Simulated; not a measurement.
## Diamond (Fd-3m, 2 atoms a cell): G0W0 against the exchange fraction of its start

Wanted: the sensitivity of G0W0 for Diamond (Fd-3m, 2 atoms a cell) to the exact-exchange fraction.

Main program and level: unnamed code; G0W0 on a series of starts, plane waves, PAW.

**Experimental background.**

- Gap 5.5 eV: band gap, experimental literature value; bulk crystal (quoted in “Fermi level pinning by defects can explain the large reported carbon 1s binding energy variations in diamond”, 2019, arxiv:1902.02958).

- Gap 5.47 eV: experimental band gap used as input; bulk crystal (quoted in “Enhanced Electron Emission Performance and Air‐Surface Stability in ScO‐Terminated Diamond for Thermionic Energy Converters”, 2024, pmc:11600692).

Report form: the programs' logs are mostly left out.

In doubt: masses and optical values from hybrid runs of this build are listed as unsure, which bears on the screening that GW takes from such a start.

### 1. Starting point

It takes space group Fd-3m (No. 227, cubic). The conventional cell has a = 3.567 Å, b = 3.567 Å, c = 3.567 Å, α = 90.00°, β = 90.00°, γ = 90.00°. C has 4 C at 1.54 Å nearest.

The cell and positions come from the Crystallography Open Database and are kept as given unless a step says otherwise.

### 2. Start PBE

G0W0 replaces the xc potential by the self-energy, built once from these orbitals. Only a window of levels is corrected, while the sums run over the empty bands that the input names. This step takes PAW set soft_1 files.

This step: G0W0 on PBE, plane waves, PAW; PAW set soft_1.

The input, input.yaml:

```yaml
crystal:
  lattice:
    - [0.0, 1.78337, 1.78337]
    - [1.78337, 0.0, 1.78337]
    - [1.78337, 1.78337, 0.0]
  atoms:
    - { symbol: C, position: [0.0, 0.0, 0.0] }
    - { symbol: C, position: [0.25, 0.25, 0.25] }
kpoints:
  mp_grid: { grid: [10, 10, 10] }
hamiltonian:
  xc: pbe
  pseudopotentials: { kind: paw, paw: { folder: soft_1 } }
scf:
  occupations: { method: fixed }
gw:
  n_empty_bands: 47
  ecut_chi: 150.0
  qp_bands: [v2, c2]
  qp_kpoints: band_edges
  screening: { model: contour_deformation }
```

Command:

```console
dft run input.yaml --threads 3 --pin off --max-ram 92160MiB --backend cuda --events-out ev --progress --plain --runs-dir out --devices 1 --max-vram 13GiB
```

It took 25 s on 1 × NVIDIA H100 80GB HBM3 (shared by 6 runs) with 3 threads of AMD EPYC 7R13 (Zen 3), shared host; peak memory 0.96 GiB; 28 s of CPU time.

This step gave:

- bands summed: 51
- RPA ε∞ on this mesh (eigenvalues): 5.560, 5.560, 5.560
- plane waves in the screening matrix: 59
- q-points in the mesh: 1000
- G0W0 gap on the mesh: 5.422 eV
- k of the valence top: 0, 0, 0
- k of the conduction bottom: 0, 0.4, 0.4
- starting gap on the mesh: 4.179 eV
- Z at the valence top: 0.8290
- Z at the conduction bottom: 0.8406
- least direct G0W0 gap on the computed points: 7.277 eV

The gap on the mesh goes from 4.18 eV to 5.42 eV, a correction of +1.24 eV. Between the two edge states, bare exchange in place of the xc potential would open the gap by 7.75 eV, and correlation takes back 6.51 eV.

### 3. Start PBE with 5 % exact exchange

The share of exact exchange in the start is moved, to follow start and result together. These starts are built on PBE, whatever the semilocal base run was.

This step: G0W0 on PBE (exact-exchange fraction 0.05), plane waves, PAW; PAW set soft_1.

Edit input.yaml of step 2 so:

```diff
@@ -11,3 +11,3 @@
 hamiltonian:
-  xc: pbe
+  xc: { exchange: pbe, correlation: pbe, exx: { coeff: 0.05 } }
   pseudopotentials: { kind: paw, paw: { folder: soft_1 } }
```

Elapsed: 58 s, on 1 × NVIDIA H100 80GB HBM3 (shared by 6 runs) with 3 threads; peak memory 1.2 GiB; 77 s of CPU time.

This step gave:

```yaml
bands_summed: 51
rpa_eps_infinity_on_this_mesh_eigenvalues: 5.337, 5.337, 5.337
plane_waves_in_the_screening_matrix: 59
q_points_in_the_mesh: 1000
g0w0_gap_on_the_mesh: 5.536 eV
k_of_the_valence_top: 0, 0, 0
k_of_the_conduction_bottom: 0, 0.4, 0.4
starting_gap_on_the_mesh: 4.551 eV
z_at_the_valence_top: 0.8343
z_at_the_conduction_bottom: 0.8454
least_direct_g0w0_gap_on_the_computed_points: 7.406 eV
```

Against the run with 10×10×10 mesh, 47 empty bands, screening to 150 eV, PAW set soft_1 files on PBE, the gap moves by +0.11 eV, while the start moved by +0.37 eV.

### 4. Start PBE with 10 % exact exchange

This step: G0W0 on PBE (exact-exchange fraction 0.1), plane waves, PAW; PAW set soft_1.

Edit input.yaml of step 3 so:

```diff
@@ -11,3 +11,3 @@
 hamiltonian:
-  xc: { exchange: pbe, correlation: pbe, exx: { coeff: 0.05 } }
+  xc: { exchange: pbe, correlation: pbe, exx: { coeff: 0.1 } }
   pseudopotentials: { kind: paw, paw: { folder: soft_1 } }
```

Run time: 67 s. Hardware: 1 × NVIDIA H100 80GB HBM3 (shared by 6 runs) with 3 threads; peak memory 1.2 GiB; 67 s of CPU time.

This step gave:

```
bands summed                                 : 51
RPA ε∞ on this mesh (eigenvalues)            : 5.133, 5.133, 5.133
plane waves in the screening matrix          : 59
G0W0 gap on the mesh                         : 5.647 eV
k of the valence top                         : 0, 0, 0
k of the conduction bottom                   : 0, 0.4, 0.4
starting gap on the mesh                     : 4.926 eV
least direct G0W0 gap on the computed points : 7.531 eV
```

Against the run with 10×10×10 mesh, 47 empty bands, screening to 150 eV, PAW set soft_1 files on PBE with 5 % exact exchange, the gap moves by +0.11 eV, while the start moved by +0.38 eV.

### 5. Start PBE with 40 % exact exchange

This step: G0W0 on PBE (exact-exchange fraction 0.4), plane waves, PAW; PAW set soft_1.

Edit input.yaml of step 4 so:

```diff
@@ -11,3 +11,3 @@
 hamiltonian:
-  xc: { exchange: pbe, correlation: pbe, exx: { coeff: 0.1 } }
+  xc: { exchange: pbe, correlation: pbe, exx: { coeff: 0.4 } }
   pseudopotentials: { kind: paw, paw: { folder: soft_1 } }
```

It took 68 s on 1 × NVIDIA H100 80GB HBM3 (shared by 6 runs) with 3 threads; peak memory 1.2 GiB.

This step gave:

```yaml
bands_summed: 51
rpa_eps_infinity_on_this_mesh_eigenvalues: 4.213, 4.213, 4.213
plane_waves_in_the_screening_matrix: 59
g0w0_gap_on_the_mesh: 6.267 eV
k_of_the_valence_top: 0, 0, 0
k_of_the_conduction_bottom: 0, 0.4, 0.4
starting_gap_on_the_mesh: 7.231 eV
least_direct_g0w0_gap_on_the_computed_points: 8.221 eV
```

Against the run with 10×10×10 mesh, 47 empty bands, screening to 150 eV, PAW set soft_1 files on PBE with 10 % exact exchange, the gap moves by +0.62 eV, while the start moved by +2.30 eV.

### 6. Start PBE with 50 % exact exchange

This step: G0W0 on PBE (exact-exchange fraction 0.5), plane waves, PAW; PAW set soft_1.

Edit input.yaml of step 5 so:

```diff
@@ -11,3 +11,3 @@
 hamiltonian:
-  xc: { exchange: pbe, correlation: pbe, exx: { coeff: 0.4 } }
+  xc: { exchange: pbe, correlation: pbe, exx: { coeff: 0.5 } }
   pseudopotentials: { kind: paw, paw: { folder: soft_1 } }
```

Run time: 53 s. Hardware: 1 × NVIDIA H100 80GB HBM3 (shared by 6 runs) with 3 threads; peak memory 1.2 GiB; 61 s of CPU time.

This step gave:

```
bands summed                                 : 51
RPA ε∞ on this mesh (eigenvalues)            : 3.988, 3.988, 3.988
plane waves in the screening matrix          : 59
G0W0 gap on the mesh                         : 6.460 eV
k of the valence top                         : 0, 0, 0
k of the conduction bottom                   : 0, 0.4, 0.4
starting gap on the mesh                     : 8.018 eV
least direct G0W0 gap on the computed points : 8.432 eV
```

Against the run with 10×10×10 mesh, 47 empty bands, screening to 150 eV, PAW set soft_1 files on PBE with 40 % exact exchange, the gap moves by +0.19 eV, while the start moved by +0.79 eV.

### 7. Start PBE with 75 % exact exchange

This step: G0W0 on PBE (exact-exchange fraction 0.75), plane waves, PAW; PAW set soft_1.

Edit input.yaml of step 6 so:

```diff
@@ -11,3 +11,3 @@
 hamiltonian:
-  xc: { exchange: pbe, correlation: pbe, exx: { coeff: 0.5 } }
+  xc: { exchange: pbe, correlation: pbe, exx: { coeff: 0.75 } }
   pseudopotentials: { kind: paw, paw: { folder: soft_1 } }
```

It took 50 s on 1 × NVIDIA H100 80GB HBM3 (shared by 6 runs) with 3 threads; peak memory 1.2 GiB.

This step gave:

```
bands summed                                 : 51
RPA ε∞ on this mesh (eigenvalues)            : 3.536, 3.536, 3.536
plane waves in the screening matrix          : 59
G0W0 gap on the mesh                         : 6.914 eV
k of the valence top                         : 0, 0, 0
k of the conduction bottom                   : 0, 0.4, 0.4
starting gap on the mesh                     : 10.02 eV
least direct G0W0 gap on the computed points : 8.926 eV
```

Against the run with 10×10×10 mesh, 47 empty bands, screening to 150 eV, PAW set soft_1 files on PBE with 50 % exact exchange, the gap moves by +0.45 eV, while the start moved by +2.00 eV.

### 8. Start Hartree-Fock

This step: G0W0 on Hartree-Fock, plane waves, PAW; PAW set soft_1.

Edit input.yaml of step 7 so:

```diff
@@ -11,3 +11,3 @@
 hamiltonian:
-  xc: { exchange: pbe, correlation: pbe, exx: { coeff: 0.75 } }
+  xc: hf
   pseudopotentials: { kind: paw, paw: { folder: soft_1 } }
```

The job ended after 50 s (1 × NVIDIA H100 80GB HBM3 (shared by 6 runs) with 3 threads; peak memory 1.2 GiB).

This step gave:

```
bands summed                                 : 51
RPA ε∞ on this mesh (eigenvalues)            : 3.115, 3.115, 3.115
plane waves in the screening matrix          : 59
G0W0 gap on the mesh                         : 7.367 eV
k of the valence top                         : 0, 0, 0
k of the conduction bottom                   : 0, 0.4, 0.4
starting gap on the mesh                     : 12.59 eV
least direct G0W0 gap on the computed points : 9.453 eV
```

Against the run with 10×10×10 mesh, 47 empty bands, screening to 150 eV, PAW set soft_1 files on PBE with 75 % exact exchange, the gap moves by +0.45 eV, while the start moved by +2.57 eV.

### 9. The series

All with 10×10×10 mesh, 47 empty bands, screening to 150 eV, PAW set soft_1 files. The hybrids mix exact exchange into PBE; the row at zero is PBE, and that at one is Hartree-Fock, without correlation. Times are wall times on 1 × NVIDIA H100 80GB HBM3 (shared by 6 runs) with 3 threads of AMD EPYC 7R13 (Zen 3), shared host, good to a factor of about two.

| exact-exchange fraction | starting gap (eV) | G0W0 gap (eV) | shift (eV) | mean RPA ε∞ | time |
| --- | --- | --- | --- | --- | --- |
| 0 | 4.18 | 5.42 | +1.24 | 5.56 | 25 s |
| 0.05 | 4.55 | 5.54 | +0.98 | 5.34 | 58 s |
| 0.1 | 4.93 | 5.65 | +0.72 | 5.13 | 67 s |
| 0.4 | 7.23 | 6.27 | −0.96 | 4.21 | 68 s |
| 0.5 | 8.02 | 6.46 | −1.56 | 3.99 | 53 s |
| 0.75 | 10.02 | 6.91 | −3.10 | 3.54 | 50 s |
| 1 | 12.59 | 7.37 | −5.22 | 3.12 | 50 s |

The parts of the quasiparticle energy at the two band edges (eV; QP = start + Σx + Σc − Vxc):

| run | edge | start | Σx | Σc | Vxc | Z | QP |
| --- | --- | --- | --- | --- | --- | --- | --- |
| PBE | valence top | 13.35 | -20.06 | 1.71 | -17.77 | 0.83 | 12.76 |
| PBE | conduction bottom | 17.53 | -9.52 | -4.80 | -14.98 | 0.84 | 18.18 |
| Hartree-Fock | valence top | 10.52 | -20.51 | 1.52 | -20.49 | 0.90 | 12.02 |
| Hartree-Fock | conduction bottom | 23.11 | -8.82 | -3.73 | -8.83 | 0.91 | 19.39 |

For a hybrid start, Vxc holds its share of exact exchange.

### 10. What came out

| Property | Result |
| --- | --- |
| PBE | start 4.18 eV, G0W0 5.42 eV |
| PBE with 5 % exact exchange | start 4.55 eV, G0W0 5.54 eV |
| PBE with 10 % exact exchange | start 4.93 eV, G0W0 5.65 eV |
| PBE with 40 % exact exchange | start 7.23 eV, G0W0 6.27 eV |
| PBE with 50 % exact exchange | start 8.02 eV, G0W0 6.46 eV |
| PBE with 75 % exact exchange | start 10.02 eV, G0W0 6.91 eV |
| Hartree-Fock | start 12.59 eV, G0W0 7.37 eV |
| known limits | not at the basis limit |

**Reading.** From 0 to 1 the starting gap changes by +8.41 eV and the G0W0 gap by +1.95 eV, while the mean ε∞ goes from 5.56 to 3.12. The correction changes sign near 0.23, where start and G0W0 agree at about 5.91 eV; one over ε∞ there is 0.21. Against experiment, by G0W0@PBE: the gap of 5.42 eV lies −0.08 eV from the measured 5.5 eV (kind not stated, quoted 2019); the gap of 5.42 eV lies −0.05 eV from the measured 5.47 eV (kind not stated, quoted 2024). The fundamental gap at the top of the series is 7.37 eV. These are gaps on a coarse mesh. The calculation has static nuclei and no excitons; a measured gap holds zero-point and thermal motion, which mostly lowers it. Bands and cutoff are finite, so the gap is not at the basis limit. The miss can reach some tenths of an eV and take either sign; the mesh is an error of its own.

[Paths, hosts, dates, memory and timing lines, banners, echoed tables and standing remarks are left out of the program output.]

[Logs are printed without paths, hosts, clocks, repeated set-up lines and the standing remarks that a program may print on its own settings, such as how far it seeks lower states.]

[Runs of the session that timed out or met a known fault of the program may be left out.]

[Cells called generated may have been cut or substituted from an entry of the Crystallography Open Database or the Materials Project.]

[Hosts, paths, dates, database ids (printed as entryN), source tags and the programs' standing remarks are cut or masked in the printed files.]
